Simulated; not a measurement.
## Os (P6_3/mmc, 2 atoms in the cell): in-plane stress against strain, fitted and tested on a withheld row

System: Os (P6_3/mmc, 2 atoms in the cell), 2 Os in the cell. From the study “Os (P6_3/mmc, 2 atoms in the cell) under biaxial strain in the (0001) plane, that of a and b”.

Method: DFT PBEsol, scalar-relativistic, plane waves, PAW; PAW set soft_1. Settings shared by all rows: cutoff 420 eV. Spin-orbit coupling is left out, which can matter for the heavy elements here. The PAW files were made for PBE; the program adapts parts of them to the functional of the run, but their partial waves stay those of PBE, an approximation that was not tested in this session. Only the zone centre was solved, so an instability at another wavevector cannot show here.

Stress is positive in compression; energies are extrapolated to zero smearing, and E0 is that at rest; the edges not held and the atoms are relaxed in each cell; all runs use 18×18×12 k points and Methfessel-Paxton smearing of 0.2 eV.

The table, with one value held back:

| strain (%) | in-plane stress (GPa) |
| --- | --- |
| -4 | 46.83 |
| -3 | 33.17 |
| -2 | ? |
| -1 | 9.65 |
| 0 | 0.00 |
| 1 | -8.34 |
| 2 | -15.65 |
| 3 | -22.12 |
| 4 | -27.71 |

Choose a law, fit it, and give the withheld in-plane stress (strain = -2 %).

**Law.** Hooke's law makes the stress proportional to the strain at first, and higher-order elasticity bends the line, so a cubic is fitted; stress is positive in compression. In symbols, σ = c0 + c1 x + c2 x² + c3 x³, x in %, with in-plane stress in GPa.

**Fit.** Least squares on 8 rows gives c0 = 0.082913, c1 = -9.019, c2 = 0.59566 and c3 = -0.019059.

| strain (%) | computed | fit | computed − fit |
| --- | --- | --- | --- |
| -4 | 46.83 | 46.909 | -0.079 |
| -3 | 33.17 | 33.015 | 0.155 |
| -1 | 9.65 | 9.717 | -0.067 |
| 0 | 0.00 | 0.083 | -0.083 |
| 1 | -8.34 | -8.359 | 0.019 |
| 2 | -15.65 | -15.725 | 0.075 |
| 3 | -22.12 | -22.128 | 0.008 |
| 4 | -27.71 | -27.682 | -0.028 |

The slope at zero strain gives a biaxial modulus of −100 c1 = 902 GPa in the (0001) plane, that of a and b.

**Prediction.** At strain = -2 % the law predicts 20.656 GPa. The computed value is 20.74 GPa, 0.084 above the prediction (0.4 % of it). The row lies between fitted rows, so this is an interpolation. The miss is about equal to the rms residual of the fit, 0.078.

Measured cost of this study's runs, whether or not they are used above (PBEsol, Os, 2 atoms, cutoff 420 eV), all on 4 threads of Arm Neoverse V2, shared host:

| run | k-mesh | runs | wall time |
| --- | --- | --- | --- |
| cell relaxation | 18×18×10 | 1 | 6.8 s |
| cell relaxation | 18×18×12 | 9 | 5.7 to 8 s each |
| DFPT phonons | 18×18×12 | 9 | 18 to 21 s each |

[Hosts, paths, dates, database ids (printed as entryN), source tags and the programs' standing remarks are cut or masked in the printed files.]
